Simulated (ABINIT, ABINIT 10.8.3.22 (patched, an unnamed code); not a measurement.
# BeTe (F-43m): G0W0 on several meshes in ABINIT

How does the mesh move the gap of BeTe (F-43m)?

Calculated with ABINIT 10.8.3.22 (patched build); LDA and many-body steps on it, plane waves.

The database entry behind the starting cell differs from later determinations by our own check (an axis about 1.5 % short against later determinations), so it need not match the best structure at ambient conditions.

### 1. The starting structure

It takes space group F-43m (No. 216, cubic). Conventional cell: a = 5.540 Å, b = 5.540 Å, c = 5.540 Å, α = 90.00°, β = 90.00°, γ = 90.00°. Nearest to Be lie 4 Te at 2.40 Å. Nearest to Te lie 4 Be at 2.40 Å. Farther neighbours and most contacts between anions are not listed.

The cell and positions come from the Crystallography Open Database and are kept as given unless a step says otherwise. Spin-orbit coupling is left out unless a step names it.

### 2. Empty states on the mesh, 4×4×4 mesh, 85 bands

This step: ABINIT 10.8.3.22 (patched build); DFT, LDA, plane waves, norm-conserving pseudopotentials.

The sums over transitions need many empty states on a uniform mesh; this step solves for them.

File run.abi:

```
acell 3*1.0 Angstrom
rprim 
  0.000000000000 2.770000000000 2.770000000000
  2.770000000000 0.000000000000 2.770000000000
  2.770000000000 2.770000000000 -0.000000000000
ntypat 2
znucl 4 52
natom 2
typat 1 2
xred 
  0.000000000000 0.000000000000 0.000000000000
  0.250000000000 0.250000000000 0.250000000000
pp_dirpath "pseudos"
pseudos "Be.upf, Te.upf"
ecut 38
ngkpt 4 4 4
nshiftk 1
shiftk 0 0 0
kptopt 1
chksymbreak 0
iscf -2
irdden 1
istwfk *1
nband 85
nbdbuf 6
tolwfr 1e-09
nstep 60
prtvol 0
indata_prefix "in"
outdata_prefix "out"
tmpdata_prefix "tmp"
```

On the command line:

```bash
$ abinit run.abi > log
```

Numbers of over 12 decimals in the logs are rounded to 6 here.

The log of the run:

```text
.Version 10.8.3.22 of ABINIT. v10.8.2 released Aug 2026.

 Symmetries : space group F-4 3 m (#216); Bravais cF (face-center cubic)
[... echo of the input left out ...]
== DATASET  1 ==================================================================
-   mpi_nproc: 1, omp_nthreads: -1 (-1 if OMP is not activated)

--- !DatasetInfo
iteration_state: {dtset: 1, }
dimensions: {natom: 2, nkpt: 8, mband: 85, nsppol: 1, nspinor: 1, nspden: 1, mpw: 3250, }
cutoff_energies: {ecut:  38.0, pawecutdg:  -1.0, }
[...]
2.26744    2.58686    2.58686    2.58686    2.67384    2.67384    2.68820    2.68820
   2.68820    2.71728    2.82200    2.82200    2.82200    2.97222    3.00948    3.00948
   3.00948    3.05354    3.05354    3.06437    3.17384
 prteigrs : prtvol=0 or 1, do not print more k-points.

== END DATASET(S) ==============================================================
================================================================================

 -outvars: echo values of variables after computation  --------
            nband          85
             nkpt           8
          spgroup         216
 [... the other variables as echoed above ...]

 Calculation completed.
```

It took 50 s on 1 MPI rank of Arm Neoverse V2, shared host; peak memory 0.09 GiB.

This step gave:

```yaml
gap: 1.775 eV
k_of_the_valence_top: 0, 0, 0
k_of_the_conduction_bottom: 0.5, 0.5, 0
least_direct_gap: 3.600 eV
k_points_computed: 8
lowest_point_of_the_top_converged_band_above_the_valence_top: 70.0731 eV
```

On this mesh the gap is 1.775 eV.

The density comes from a self-consistent run that is not shown.

### 3. Screening, 4×4×4 mesh, 38 bands, screening to 114.3 eV

The RPA dielectric matrix is built and inverted for each q.

This step: RPA screening on LDA, plane waves, norm-conserving pseudopotentials.

run.abi, as its differences from that of step 2:

```diff
@@ -20,10 +20,11 @@
 chksymbreak 0
-iscf -2
-irdden 1
 istwfk *1
-nband 85
-nbdbuf 6
-tolwfr 1e-09
-nstep 60
-prtvol 0
+occopt 1
+irdwfk 1
+optdriver 3
+nband 38
+ecuteps 4.2
+inclvkb 2
+awtr 1
+symchi 1
 indata_prefix "in"
```

On the command line:

```bash
$ abinit run.abi > log
```

The log of the run:

```text
.Version 10.8.3.22 of ABINIT. v10.8.2 released Aug 2026.

 Symmetries : space group F-4 3 m (#216); Bravais cF (face-center cubic)
[... echo of the input left out ...]
== DATASET  1 ==================================================================
-   mpi_nproc: 1, omp_nthreads: -1 (-1 if OMP is not activated)

--- !DatasetInfo
iteration_state: {dtset: 1, }
dimensions: {natom: 2, nkpt: 8, mband: 38, nsppol: 1, nspinor: 1, nspden: 1, mpw: 3250, }
cutoff_energies: {ecut:  38.0, pawecutdg:  -1.0, }
electrons: {nelect:   2.00000000E+01, charge:   0.00000000E+00, occopt:   1.00000000E+00, tsmear:   1.00000000E-02, }

 SCREENING: Calculation of the susceptibility and dielectric matrices

 Based on a program developped by R.W. Godby, V. Olevano, G. Onida, and L. Reining.
 Incorporated in ABINIT by V. Olevano, G.-M. Rignanese, and M. Torrent.
.Using double precision arithmetic ; gwpc =  8

[... cell and pseudopotentials left out ...]
--------------------------------------------------------------------------------

 ==== K-mesh for the wavefunctions ====
 Number of points in the irreducible wedge :     8
[... list of points left out ...]
 Together with 24 symmetry operations and time-reversal symmetry
 yields    64 points in the full Brillouin Zone.

 ==== Q-mesh for the screening function ====
 Number of points in the irreducible wedge :     8
[... list of points left out ...]
 Together with 24 symmetry operations and time-reversal symmetry
 yields    64 points in the full Brillouin Zone.

 setmesh: FFT mesh size selected  =    27x   27x   27
          total number of points  =        19683

 vcoul_init : cutoff-mode = AUXILIARY_FUNCTION
 q-points for optical limit:   1
     1)      0.000010    0.000020    0.000030

- screening: taking advantage of time-reversal symmetry
- Maximum band index for partially occupied states nbvw = 10
- Remaining bands to be divided among processors   nbcw = 28
- Number of bands treated by each node ~28

 Number of electrons calculated from density =   20.0000; Expected =   20.0000
 average of density, n =  0.069721
 r_s =    1.5072
 omega_plasma =   25.4705 [eV]

 calculating chi0 at frequencies [eV] :
  1    0.000000E+00    0.000000E+00
  2    0.000000E+00    2.547051E+01

--------------------------------------------------------------------------------
  q-point number  1        q = ( 0.000000, 0.000000, 0.000000) [r.l.u.]
--------------------------------------------------------------------------------
[... chi0 elements left out ...]
 For q-point:  0.000010 0.000020 0.000030
  dielectric constant =   9.2587
  dielectric constant without local fields =  10.5380

  Average fulfillment of the sum rule on Im[epsilon] for q-point    1 :     43.36  [%]
[... wings left out ...]
  q-point number  2        q = ( 0.250000, 0.000000, 0.000000) [r.l.u.]
--------------------------------------------------------------------------------
[... chi0 elements left out ...]
  Average fulfillment of the sum rule on Im[epsilon] for q-point    2 :     60.95  [%]

 [... 6 further q-points ...]
```

Wall time 14 s (1 MPI rank); peak memory 0.19 GiB.

This step gave:

| Property | Result |
| --- | --- |
| ε∞ with local fields, on this mesh, along the program's q direction | 9.259 |
| the same without local fields | 10.54 |
| plasma frequency | 25.47 eV |
| plane waves in the screening matrix | 113 |

Local fields lower ε∞ by 12 %. On a Γ-centred mesh this coarse the value itself is usually too large, while a short band sum pulls it down.

### 4. 4×4×4

The self-energy is evaluated for the states that the input lists, and the levels follow from it, in one-shot runs by the linearised quasiparticle equation.

This step: G0W0 on LDA, plane waves, norm-conserving pseudopotentials.

run.abi, as its differences from that of step 3:

```diff
@@ -23,8 +23,17 @@
 irdwfk 1
-optdriver 3
+optdriver 4
 nband 38
+gwcalctyp 0
+ecutsigx 38
+symsigma 1
+nkptgw 2
+kptgw 
+  0.0000000000 0.0000000000 0.0000000000
+  0.5000000000 0.5000000000 0.0000000000
+bdgw 
+  8 13
+  9 12
 ecuteps 4.2
-inclvkb 2
-awtr 1
-symchi 1
+irdscr 1
+ppmodel 1
 indata_prefix "in"
```

On the command line:

```bash
$ abinit run.abi > log
```

The log of the run:

```text
.Version 10.8.3.22 of ABINIT. v10.8.2 released Aug 2026.

 Symmetries : space group F-4 3 m (#216); Bravais cF (face-center cubic)
[... echo of the input left out ...]
== DATASET  1 ==================================================================
-   mpi_nproc: 1, omp_nthreads: -1 (-1 if OMP is not activated)

--- !DatasetInfo
iteration_state: {dtset: 1, }
dimensions: {natom: 2, nkpt: 8, mband: 38, nsppol: 1, nspinor: 1, nspden: 1, mpw: 3250, }
cutoff_energies: {ecut:  38.0, pawecutdg:  -1.0, }
electrons: {nelect:   2.00000000E+01, charge:   0.00000000E+00, occopt:   1.00000000E+00, tsmear:   1.00000000E-02, }

 SIGMA: Calculation of the GW corrections

 Based on a program developped by R.W. Godby, V. Olevano, G. Onida, and L. Reining.
 Incorporated in ABINIT by V. Olevano, G.-M. Rignanese, and M. Torrent.
.Using double precision arithmetic ; gwpc =  8

[... cell and pseudopotentials left out ...]
--------------------------------------------------------------------------------

 ==== K-mesh for the wavefunctions ====
 Number of points in the irreducible wedge :     8
[... list of points left out ...]
 Together with 24 symmetry operations and time-reversal symmetry
 yields    64 points in the full Brillouin Zone.

 ==== Q-mesh for screening function ====
 Number of points in the irreducible wedge :     8
[... list of points left out ...]
 Together with 24 symmetry operations and time-reversal symmetry
 yields    64 points in the full Brillouin Zone.

 vcoul_init : cutoff-mode = AUXILIARY_FUNCTION
 q-points for optical limit:   1
     1)      0.000010    0.000020    0.000030
 setmesh: FFT mesh size selected  =    45x   45x   45
          total number of points  =        91125

 Number of electrons calculated from density =   20.0000; Expected =   20.0000
 average of density, n =  0.069721
 r_s =    1.5072
 omega_plasma =   25.4705 [eV]

 === KS Band Gaps ===
  >>>> For spin  1
   Minimum direct gap =   3.6005 [eV], located at k-point      :   0.0000  0.0000  0.0000
   Fundamental gap    =   1.7748 [eV], Top of valence bands at :   0.0000  0.0000  0.0000
                                       Bottom of conduction at :   0.5000  0.5000  0.0000
 SIGMA fundamental parameters:
 PLASMON POLE MODEL  1
 number of plane-waves for SigmaX                 3143
 number of plane-waves for SigmaC and W            113
 number of plane-waves for wavefunctions          3143
 number of bands                                    38
 number of independent spin polarizations            1
 number of spinorial components                      1
 number of k-points in IBZ                           8
 number of q-points in IBZ                           8
 number of symmetry operations                      24
 number of k-points in BZ                           64
 number of q-points in BZ                           64
 number of frequencies for dSigma/dE                 9
 frequency step for dSigma/dE [eV]                0.25
 number of omega for Sigma on real axis              0
 max omega for Sigma on real axis  [eV]           0.00
 zcut for avoiding poles [eV]                     0.10

 EPSILON^-1 parameters (SCR file):
 dimension of the eps^-1 matrix on file            113
 dimension of the eps^-1 matrix used               113
 number of plane-waves for wavefunctions          3143
 number of bands                                    38
 number of q-points in IBZ                           8
 number of frequencies                               2
 number of real frequencies                          1
 number of imag frequencies                          1

 matrix elements of self-energy operator (all in [eV])

 Perturbative Calculation

--- !SelfEnergy_ee
iteration_state: {dtset: 1, }
kpoint     : [   0.000,    0.000,    0.000, ]
spin       : 1
KS_gap     :    3.600
QP_gap     :    5.169
Delta_QP_KS:    1.569
data: !SigmaeeData |
     Band     E0 <VxcDFT>   SigX SigC(E0)      Z dSigC/dE  Sig(E)    E-E0       E
        8   4.477 -12.924 -15.485   1.835   0.808  -0.238 -13.510  -0.586   3.891
        9   4.477 -12.924 -15.485   1.835   0.808  -0.238 -13.510  -0.586   3.891
       10   4.477 -12.924 -15.485   1.835   0.808  -0.238 -13.510  -0.586   3.891
       11   8.077 -10.658  -5.759  -3.679   0.805  -0.242  -9.676   0.983   9.060
       12   8.077 -10.658  -5.759  -3.679   0.805  -0.242  -9.676   0.983   9.060
       13   8.077 -10.658  -5.759  -3.679   0.805  -0.242  -9.676   0.983   9.060

--- !SelfEnergy_ee
iteration_state: {dtset: 1, }
kpoint     : [   0.500,    0.500,    0.000, ]
spin       : 1
KS_gap     :    4.592
QP_gap     :    5.953
Delta_QP_KS:    1.362
data: !SigmaeeData |
     Band     E0 <VxcDFT>   SigX SigC(E0)      Z dSigC/dE  Sig(E)    E-E0       E
        9   1.660 -11.681 -14.969   2.426   0.791  -0.265 -12.363  -0.682   0.979
       10   1.660 -11.681 -14.969   2.426   0.791  -0.265 -12.363  -0.682   0.979
       11   6.252  -9.265  -4.980  -3.454   0.818  -0.222  -8.585   0.680   6.932
       12   7.107  -9.984  -5.491  -3.497   0.812  -0.231  -9.175   0.809   7.916

== END DATASET(S) ==============================================================
================================================================================

 -outvars: echo values of variables after computation  --------
           etotal      0.0000000000E+00
            nband          38
             nkpt           8
          spgroup         216
 [... the other variables as echoed above ...]

 Calculation completed.
```

The job ended after 5.1 s (1 MPI rank; peak memory 0.24 GiB).

This step gave:

| Item | Value |
| --- | --- |
| G0W0 gap on the points computed | 3.041 eV |
| starting gap on the mesh | 1.775 eV |
| k of the valence top | 0, 0, 0 |
| k of the conduction bottom | 0.5, 0.5, 0 |
| Z at the valence top | 0.808 |
| Z at the conduction bottom | 0.818 |
| least direct G0W0 gap on the computed points | 5.169 eV |

The gap on the mesh goes from 1.77 eV to 3.04 eV, a correction of +1.27 eV.

### 5. Empty states on the mesh, 6×6×6 mesh, 42 bands

This step: DFT, LDA, plane waves, norm-conserving pseudopotentials.

run.abi, as its differences from that of step 4:

```diff
@@ -15,3 +15,3 @@
 ecut 38
-ngkpt 4 4 4
+ngkpt 6 6 6
 nshiftk 1
@@ -20,20 +20,10 @@
 chksymbreak 0
+iscf -2
+irdden 1
 istwfk *1
-occopt 1
-irdwfk 1
-optdriver 4
-nband 38
-gwcalctyp 0
-ecutsigx 38
-symsigma 1
-nkptgw 2
-kptgw 
-  0.0000000000 0.0000000000 0.0000000000
-  0.5000000000 0.5000000000 0.0000000000
-bdgw 
-  8 13
-  9 12
-ecuteps 4.2
-irdscr 1
-ppmodel 1
+nband 42
+nbdbuf 4
+tolwfr 1e-09
+nstep 60
+prtvol 0
 indata_prefix "in"
```

On the command line:

```bash
$ abinit run.abi > log
```

The log of the run:

```text
.Version 10.8.3.22 of ABINIT. v10.8.2 released Aug 2026.

 Symmetries : space group F-4 3 m (#216); Bravais cF (face-center cubic)
[... echo of the input left out ...]
== DATASET  1 ==================================================================
-   mpi_nproc: 1, omp_nthreads: -1 (-1 if OMP is not activated)

--- !DatasetInfo
iteration_state: {dtset: 1, }
dimensions: {natom: 2, nkpt: 16, mband: 42, nsppol: 1, nspinor: 1, nspden: 1, mpw: 3250, }
cutoff_energies: {ecut:  38.0, pawecutdg:  -1.0, }
[...]
1.14236    1.14236    1.14236    1.22050    1.22050    1.22050    1.25161    1.25161
   1.50353    1.50353    1.50353    1.52875    1.61016    1.65725    1.65725    1.65725
   1.74794    1.74797
 prteigrs : prtvol=0 or 1, do not print more k-points.

== END DATASET(S) ==============================================================
================================================================================

 -outvars: echo values of variables after computation  --------
            nband          42
             nkpt          16
          spgroup         216
 [... the other variables as echoed above ...]

 Calculation completed.
```

It took 35 s on 1 MPI rank; peak memory 0.09 GiB.

Numbers from this step:

| Property | Result |
| --- | --- |
| gap | 1.775 eV |
| k of the valence top | 0, 0, 0 |
| k of the conduction bottom | 0.5, 0.5, 0 |
| least direct gap | 3.600 eV |
| k points computed | 16 |
| lowest point of the top converged band, above the valence top | 35.19 eV |

On this mesh the gap is 1.775 eV.

[end of part 1 of 2]

[Paths, hosts, dates, memory and timing lines, banners, echoed tables and standing remarks are left out of the program output.]

[Logs are printed without paths, hosts, clocks, repeated set-up lines and the standing remarks that a program may print on its own settings, such as how far it seeks lower states.]

[Runs of the session that timed out or met a known fault of the program may be left out.]

[Hosts, paths, dates, database ids (printed as entryN), source tags and the programs' standing remarks are cut or masked in the printed files.]

[G0W0 gaps are taken among the corrected bands and points alone; a level outside them can change the order at an edge.]

[Where the unnamed code stands beside ABINIT at settings called matched, ABINIT's density can come from a denser mesh and the files from another edition; pairs whose starting gaps differed by over 0.03 eV were left out, so agreement reads better than it is.]
